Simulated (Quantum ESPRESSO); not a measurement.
# Simulated XPS, UPS and emission spectra of RbNO3, part 2 of 11

What would valence photoemission of RbNO3 look like, and what sets its shape?

Quantum ESPRESSO 7.5; DFT, LDA, plane waves, ultrasoft GBRV pseudopotentials, scalar-relativistic (the session's first sound run).

So far. Step 2 (The base run: self-consistent run): At this level the gap is 2.89 eV on the k-mesh of the self-consistent run, which can miss the band edges.

## 3. The base run: levels for the DOS

The levels for the density of states are solved on the fixed potential, without another SCF cycle.

Input file nscf.in:

```
&control
  calculation = 'nscf'
  prefix = 'pes'
  outdir = './tmp'
  pseudo_dir = './pp'
  verbosity = 'high'
/
&system
  ibrav = 0
  nat = 5
  ntyp = 3
  ecutwfc = 40.0
  ecutrho = 200.0
  occupations = 'smearing'
  nbnd = 30
  smearing = 'fd'
  degauss = 0.00147
/
&electrons
  conv_thr = 3e-08
  mixing_beta = 0.5
  electron_maxstep = 120
  diago_full_acc = .true.
/
ATOMIC_SPECIES
Rb 85.4678 rb_lda_v1.uspp.F.UPF
O 15.9990 o_lda_v1.2.uspp.F.UPF
N 14.0070 n_lda_v1.2.uspp.F.UPF
CELL_PARAMETERS angstrom
 3.080059955 1.778273444 3.086336419
 -3.080059955 1.778273444 3.086336419
 0.000000000 -3.556546888 3.086336419
ATOMIC_POSITIONS crystal
Rb 0.500000000 0.500000000 0.500000000
O 0.793427000 0.206573000 0.000000000
O 0.206573000 0.000000000 0.793427000
O 0.000000000 0.793427000 0.206573000
N 0.000000000 0.000000000 0.000000000
K_POINTS automatic
8 8 8 0 0 0
```

Run with:

```bash
$ OMP_NUM_THREADS=1 mpirun -n 4 pw.x -nk 4 -in nscf.in > nscf.out
```

Output:

```text
[banner, memory and clock lines left out]
Program PWSCF v.7.5 starts

          URL

     Atomic positions and unit cell read from directory:
     ./tmp/pes.save/

     Message from routine setup:
     using ibrav=0 with symmetry is DISCOURAGED, use correct ibrav instead

     G-vector sticks info

     bravais-lattice index     =            0
     lattice parameter (alat)  =       8.8987  a.u.
     unit-cell volume          =     684.4612 (a.u.)^3
     number of atoms/cell      =            5
     number of atomic types    =            3
     number of electrons       =        32.00
     number of Kohn-Sham states=           30
     kinetic-energy cutoff     =      40.0000  Ry
     charge density cutoff     =     200.0000  Ry
     Exchange-correlation= SLA  PZ   NOGX NOGC
                           (   1   1   0   0   0   0   0)

     celldm(1)=   8.898684  celldm(2)=   0.000000  celldm(3)=   0.000000
     celldm(4)=   0.000000  celldm(5)=   0.000000  celldm(6)=   0.000000

     crystal axes: (cart. coord. in units of alat)
               a(1) = (   0.654082   0.377634   0.655415 )
               a(2) = (  -0.654082   0.377634   0.655415 )
               a(3) = (   0.000000  -0.755269   0.655415 )

     reciprocal axes: (cart. coord. in units 2 pi/alat)
               b(1) = (  0.764430  0.441344  0.508584 )
               b(2) = ( -0.764430  0.441344  0.508584 )
               b(3) = (  0.000000 -0.882688  0.508584 )

     PseudoPot. # 1 for Rb read from file:
     ./pp/rb_lda_v1.uspp.F.UPF
     Pseudo is Ultrasoft + core correction, Zval =  9.0
     Generated by new atomic code, or converted to UPF format
     Using radial grid of  881 points,  6 beta functions with:
                l(1) =   0
                l(2) =   0
                l(3) =   1
                l(4) =   1
                l(5) =   2
                l(6) =   2
     Q(r) pseudized with  8 coefficients,  rinner =    1.900   1.900   1.900
                                                       1.900   1.900

     PseudoPot. # 2 for O  read from file:
     ./pp/o_lda_v1.2.uspp.F.UPF
     Pseudo is Ultrasoft + core correction, Zval =  6.0
     Generated by new atomic code, or converted to UPF format
     Using radial grid of  737 points,  5 beta functions with:
                l(1) =   0
                l(2) =   0
                l(3) =   1
                l(4) =   1
                l(5) =   2
     Q(r) pseudized with  8 coefficients,  rinner =    0.900   0.900   0.900
                                                       0.900   0.900

     PseudoPot. # 3 for N  read from file:
     ./pp/n_lda_v1.2.uspp.F.UPF
     Pseudo is Ultrasoft + core correction, Zval =  5.0
     Generated by new atomic code, or converted to UPF format
     Using radial grid of  729 points,  4 beta functions with:
                l(1) =   0
                l(2) =   0
                l(3) =   1
                l(4) =   1
     Q(r) pseudized with  8 coefficients,  rinner =    0.900   0.900   0.900

     atomic species   valence    mass     pseudopotential
     Rb                9.00    85.46780     Rb( 1.00)
     O                 6.00    15.99900     O ( 1.00)
     N                 5.00    14.00700     N ( 1.00)

      6 Sym. Ops. (no inversion) found

                                    s                        frac. trans.

      isym =  1     identity

 cryst.   s( 1) = (     1          0          0      )
                  (     0          1          0      )
                  (     0          0          1      )

 cart.    s( 1) = (  1.0000000 -0.0000000 -0.0000000 )
                  (  0.0000000  1.0000000 -0.0000000 )
                  (  0.0000000 -0.0000000  1.0000000 )

      isym =  2     180 deg rotation - cart. axis [1,0,0]

 cryst.   s( 2) = (     0         -1          0      )
                  (    -1          0          0      )
                  (     0          0         -1      )

 cart.    s( 2) = (  1.0000000  0.0000000  0.0000000 )
                  (  0.0000000 -1.0000000  0.0000000 )
                  (  0.0000000  0.0000000 -1.0000000 )

      isym =  3     120 deg rotation - cryst. axis [0,0,1]

 cryst.   s( 3) = (     0          1          0      )
                  (     0          0          1      )
                  (     1          0          0      )

 cart.    s( 3) = ( -0.5000000 -0.8660254 -0.0000000 )
                  (  0.8660254 -0.5000000 -0.0000000 )
                  (  0.0000000  0.0000000  1.0000000 )

      isym =  4     120 deg rotation - cryst. axis [0,0,-1]

 cryst.   s( 4) = (     0          0          1      )
                  (     1          0          0      )
                  (     0          1          0      )

 cart.    s( 4) = ( -0.5000000  0.8660254 -0.0000000 )
                  ( -0.8660254 -0.5000000 -0.0000000 )
                  ( -0.0000000  0.0000000  1.0000000 )

      isym =  5     180 deg rotation - cryst. axis [0,1,0]

 cryst.   s( 5) = (    -1          0          0      )
                  (     0          0         -1      )
                  (     0         -1          0      )

 cart.    s( 5) = ( -0.5000000 -0.8660254  0.0000000 )
                  ( -0.8660254  0.5000000  0.0000000 )
                  ( -0.0000000 -0.0000000 -1.0000000 )

      isym =  6     180 deg rotation - cryst. axis [1,1,0]

 cryst.   s( 6) = (     0          0         -1      )
                  (     0         -1          0      )
                  (    -1          0          0      )

 cart.    s( 6) = ( -0.5000000  0.8660254  0.0000000 )
                  (  0.8660254  0.5000000  0.0000000 )
                  (  0.0000000 -0.0000000 -1.0000000 )

   Cartesian axes

     site n.     atom                  positions (alat units)
         1        Rb     tau(   1) = (   0.0000000   0.0000000   0.9831225  )
         2        O      tau(   2) = (   0.3838507   0.3776345   0.6554150  )
         3        O      tau(   3) = (   0.1351157  -0.5212417   0.6554150  )
         4        O      tau(   4) = (  -0.5189664   0.1436072   0.6554150  )
         5        N      tau(   5) = (   0.0000000   0.0000000   0.0000000  )

   Crystallographic axes

     site n.     atom                  positions (cryst. coord.)
         1        Rb     tau(   1) = (  0.5000000  0.5000000  0.5000000  )
         2        O      tau(   2) = (  0.7934270  0.2065730  0.0000000  )
         3        O      tau(   3) = (  0.2065730  0.0000000  0.7934270  )
         4        O      tau(   4) = ( -0.0000000  0.7934270  0.2065730  )
         5        N      tau(   5) = (  0.0000000  0.0000000  0.0000000  )

     number of k points=    65  Fermi-Dirac smearing, width (Ry)=  0.0015
[...]
11.6643  12.5670  12.6868  13.1985  13.3812  15.2497

     occupation numbers
[...]
0.0000   0.0000   0.0000   0.0000   0.0000   0.0000

          k =-0.0956-0.0552 0.1271 (  2910 PWs)   bands (ev):

[...]
11.8296  12.7923  13.1763  14.0666  14.2262  14.6742

     occupation numbers
[...]
0.0000   0.0000   0.0000   0.0000   0.0000   0.0000

          k =-0.0956-0.1655 0.1907 (  2917 PWs)   bands (ev):

[...]
11.6748  12.9210  13.3039  13.7026  14.1350  15.0087

     occupation numbers
[...]
0.0000   0.0000   0.0000   0.0000   0.0000   0.0000

          k =-0.0956-0.2758 0.2543 (  2906 PWs)   bands (ev):

[...]
11.5754  12.7401  13.2256  13.4803  13.7804  15.2006

     occupation numbers
[...]
0.0000   0.0000   0.0000   0.0000   0.0000   0.0000

          k =-0.0956 0.4965-0.1907 (  2910 PWs)   bands (ev):

[...]
occupation numbers
[...]
k =-0.0956 0.3862-0.1271 (  2921 PWs)   bands (ev):

[...]
occupation numbers
[...]
k =-0.0956 0.2758-0.0636 (  2922 PWs)   bands (ev):

[...]
occupation numbers
[...]
k =-0.0956 0.1655 0.0000 (  2917 PWs)   bands (ev):

[...]
occupation numbers
[...]
k =-0.1911-0.1103 0.2543 (  2933 PWs)   bands (ev):

[...]
occupation numbers
[...]
k =-0.1911-0.2207 0.3179 (  2913 PWs)   bands (ev):

[...]
occupation numbers
[...]
k =-0.1911 0.5517-0.1271 (  2918 PWs)   bands (ev):

[...]
occupation numbers
[...]
k =-0.1911 0.4413-0.0636 (  2922 PWs)   bands (ev):

[...]
occupation numbers
[...]
k =-0.1911 0.3310 0.0000 (  2914 PWs)   bands (ev):

[...]
k =-0.2867-0.1655 0.3814 (  2916 PWs)   bands (ev):

[...]
k =-0.2867 0.6068-0.0636 (  2931 PWs)   bands (ev):

[...]
k =-0.2867 0.4965-0.0000 (  2930 PWs)   bands (ev):

[...]
k = 0.3822 0.2207-0.5086 (  2942 PWs)   bands (ev):

[...]
k = 0.0000 0.0000 0.1907 (  2903 PWs)   bands (ev):

[...]
k = 0.0000-0.1103 0.2543 (  2914 PWs)   bands (ev):

[...]
k = 0.0000-0.2207 0.3179 (  2912 PWs)   bands (ev):

[...]
k = 0.0000 0.5517-0.1271 (  2921 PWs)   bands (ev):

[...]
k = 0.0000 0.4413-0.0636 (  2928 PWs)   bands (ev):

[...]
k = 0.0000 0.3310 0.0000 (  2925 PWs)   bands (ev):

[...]
k = 0.0000 0.2207 0.0636 (  2922 PWs)   bands (ev):

[...]
k =-0.0956-0.0552 0.3179 (  2923 PWs)   bands (ev):

[...]
k =-0.0956-0.1655 0.3814 (  2926 PWs)   bands (ev):

[...]
k =-0.0956 0.6068-0.0636 (  2927 PWs)   bands (ev):

[...]
k =-0.0956 0.4965-0.0000 (  2931 PWs)   bands (ev):

[...]
k =-0.0956 0.3862 0.0636 (  2924 PWs)   bands (ev):

[...]
k =-0.0956 0.2758 0.1271 (  2919 PWs)   bands (ev):

[...]
k =-0.1911-0.1103 0.4450 (  2913 PWs)   bands (ev):

[...]
k =-0.1911 0.6620 0.0000 (  2920 PWs)   bands (ev):

[...]
k =-0.1911 0.5517 0.0636 (  2923 PWs)   bands (ev):

[...]
k =-0.1911 0.4413 0.1271 (  2922 PWs)   bands (ev):

[...]
k =-0.1911 0.3310 0.1907 (  2922 PWs)   bands (ev):

[...]
k = 0.4778 0.2758-0.4450 (  2923 PWs)   bands (ev):

[...]
k = 0.4778 0.1655-0.3814 (  2933 PWs)   bands (ev):

[...]
k = 0.4778 0.0552-0.3179 (  2930 PWs)   bands (ev):

[...]
k = 0.4778-0.0552-0.2543 (  2914 PWs)   bands (ev):

[...]
k = 0.3822 0.2207-0.3179 (  2931 PWs)   bands (ev):

[...]
k = 0.3822 0.1103-0.2543 (  2924 PWs)   bands (ev):

[...]
k = 0.2867 0.1655-0.1907 (  2926 PWs)   bands (ev):

[...]
k = 0.0000 0.0000 0.3814 (  2910 PWs)   bands (ev):

[...]
k = 0.0000-0.1103 0.4450 (  2926 PWs)   bands (ev):

[...]
k = 0.0000 0.6620 0.0000 (  2935 PWs)   bands (ev):

[...]
k = 0.0000 0.5517 0.0636 (  2937 PWs)   bands (ev):

[...]
k = 0.0000 0.4413 0.1271 (  2925 PWs)   bands (ev):

[...]
k =-0.0956-0.0552 0.5086 (  2929 PWs)   bands (ev):

[...]
k =-0.0956 0.7172 0.0636 (  2932 PWs)   bands (ev):

[...]
k =-0.0956 0.6068 0.1271 (  2930 PWs)   bands (ev):

[...]
k =-0.0956 0.4965 0.1907 (  2928 PWs)   bands (ev):

[...]
k = 0.5733 0.3310-0.3814 (  2932 PWs)   bands (ev):

[...]
k = 0.5733 0.2207-0.3179 (  2929 PWs)   bands (ev):

[...]
k = 0.5733 0.1103-0.2543 (  2928 PWs)   bands (ev):

[...]
occupation numbers
[...]
k = 0.4778 0.2758-0.2543 (  2930 PWs)   bands (ev):

[...]
occupation numbers
[...]
k = 0.0000 0.0000 0.5722 (  2940 PWs)   bands (ev):

[...]
occupation numbers
[...]
k = 0.0000 0.7724 0.1271 (  2944 PWs)   bands (ev):

[...]
occupation numbers
[...]
k = 0.0000 0.6620 0.1907 (  2941 PWs)   bands (ev):

[...]
11.9692  12.1110  12.4848  13.8800  13.9825  14.1876

     occupation numbers
[...]
0.0000   0.0000   0.0000   0.0000   0.0000   0.0000

          k = 0.6689 0.3862-0.3179 (  2954 PWs)   bands (ev):

[...]
11.6089  11.6717  12.3305  13.5052  14.1610  14.3737

     occupation numbers
[...]
0.0000   0.0000   0.0000   0.0000   0.0000   0.0000

          k = 0.6689 0.2758-0.2543 (  2938 PWs)   bands (ev):

[...]
11.5923  12.0115  12.4942  13.7383  14.0584  14.1682

     occupation numbers
[...]
1.0000   1.0000   1.0000   1.0000   1.0000   1.0000   1.0000   1.0000
     0.0000   0.0000   0.0000   0.0000   0.0000   0.0000   0.0000   0.0000
     0.0000   0.0000   0.0000   0.0000   0.0000   0.0000

          k = 0.0000 0.0000-0.7629 (  2964 PWs)   bands (ev):

   -24.1730 -23.8045 -18.7598 -18.7598  -8.8006  -8.1440  -8.1440  -7.3578
    -6.8394  -5.9671  -5.9671  -1.2260  -1.2260  -0.6103  -0.6103   0.6334
     3.6834   8.1136   8.5262   9.2204   9.2204   9.9334  10.7633  10.7633
    11.5754  11.6831  11.6831  13.2682  14.4319  14.4319

     occupation numbers
     1.0000   1.0000   1.0000   1.0000   1.0000   1.0000   1.0000   1.0000
     1.0000   1.0000   1.0000   1.0000   1.0000   1.0000   1.0000   1.0000
     0.0000   0.0000   0.0000   0.0000   0.0000   0.0000   0.0000   0.0000
     0.0000   0.0000   0.0000   0.0000   0.0000   0.0000

     the Fermi energy is     2.9901 ev
     (compare with:     3.0163 eV, computed in scf)

     XML data file, pseudopotentials, collected wavefunctions

                                        0.00s GPU  (     600 calls)
```

Wall time 18 s (4 MPI ranks of Arm Neoverse V1, shared host).

Numbers from this step:

* Fermi energy: 2.990 eV

[end of part 2 of 11]

[Logs are printed without paths, hosts, clocks, repeated set-up lines and the standing remarks that a program may print on its own settings, such as how far it seeks lower states.]

[Hosts, paths, dates, database ids (printed as entryN), source tags and the programs' standing remarks are cut or masked in the printed files.]

[Maps of the electrostatic potential energy from the unnamed code leave out the sawtooth potential of an applied field or a dipole correction, so their vacuum need not be flat; work functions include it.]

[Peak lists hold at most the 14 tallest peaks of each spectrum; further lines can be left out.]
